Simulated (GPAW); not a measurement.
Computed results, one entry a study.

LiF (Griceite): optical spectrum from first principles. It takes space group Fm-3m (No. 225, cubic). Conventional cell: a = 4.028 Å, b = 4.028 Å, c = 4.028 Å, α = 90.00°, β = 90.00°, γ = 90.00°. Nearest to F lie 6 Li at 2.01 Å. Nearest to Li lie 6 F at 2.01 Å. Farther neighbours and most contacts between anions are not listed. The calculation used DFT, LDA, plane-wave PAW (GPAW data sets), scalar-relativistic, RPA, optical limit in GPAW 26.7.0, with response mesh 15×15×15, line width 0.15 eV, local field cutoff 50 eV, cutoff 500 eV, RPA kernel. The electronic dielectric constant ε∞, mean over x, y and z (by symmetry where fewer were run) (RPA) is 1.98 and the main peak of Im epsilon, first axis is 10.8 eV. It took 1 run, 3.7 s in all on 1 thread of Arm Neoverse V1, shared host (the runs of this entry). At this level (LDA, RPA) LiF has ε∞ = 1.98 and n = 1.41 at 1550 nm, and Im ε peaks at 10.8 eV. Local fields change the static value along x from 2.05 to 1.98 (-3 %). In this version of GPAW the matrix elements of the optical limit are incomplete, which can lower ε − 1 by up to a tenth where first-row anions or d states rule, and shift it by more in d metals. Excitons and phonon-assisted transitions are missing; LDA gaps are as a rule too small, which pulls the onset down and ε∞ up. Distinct maxima of Im ε, read by a parabola through the highest points, lie at 10.80 eV (2.6), 11.19 eV (2.5), 12.37 eV (1.6) and 13.78 eV (1.1).

Optical response of BaS. It takes space group Fm-3m (No. 225, cubic). The conventional cell has a = 6.388 Å, b = 6.388 Å, c = 6.388 Å, α = 90.00°, β = 90.00°, γ = 90.00°. Nearest to Ba lie 6 S at 3.19 Å. Nearest to S lie 6 Ba at 3.19 Å. Farther neighbours and most contacts between anions are not listed. The calculation used DFT, PBE, plane-wave PAW (GPAW data sets), scalar-relativistic, RPA, optical limit (and 1 further level or step) in GPAW 26.7.0, with response mesh 9×9×9, line width 0.15 eV, local field cutoff 50 eV, cutoff 500 eV, RPA kernel in one of its runs. The electronic dielectric constant ε∞, mean over x, y and z (by symmetry where fewer were run) (RPA) is 4.50 and the main peak of Im epsilon, first axis is 6.83 eV. The centre of weight of the strongest loss peak in the window, first axis is 11.1 eV. It took 2 runs, 1.9 min in all on 1 thread of Arm Neoverse V1, shared host (the runs of this entry). At this level (PBE, RPA) BaS has ε∞ = 4.50 and n = 2.14 at 1550 nm, and Im ε peaks at 6.8 eV. On the mesh the gap is 2.17 eV and the least direct gap 2.30 eV, so on this mesh the band edges lie at different points. Excitons and phonon-assisted transitions are missing; PBE gaps are as a rule too small, which pulls the onset down and ε∞ up. Distinct maxima of Im ε, read by a parabola through the highest points, lie at 5.55 eV (5.3), 6.23 eV (6.1), 6.83 eV (6.4) and 9.32 eV (2.1). Spin-orbit coupling is left out although heavy atoms are present.

[Hosts, paths, dates, database ids (printed as entryN), source tags and the programs' standing remarks are cut or masked in the printed files.]
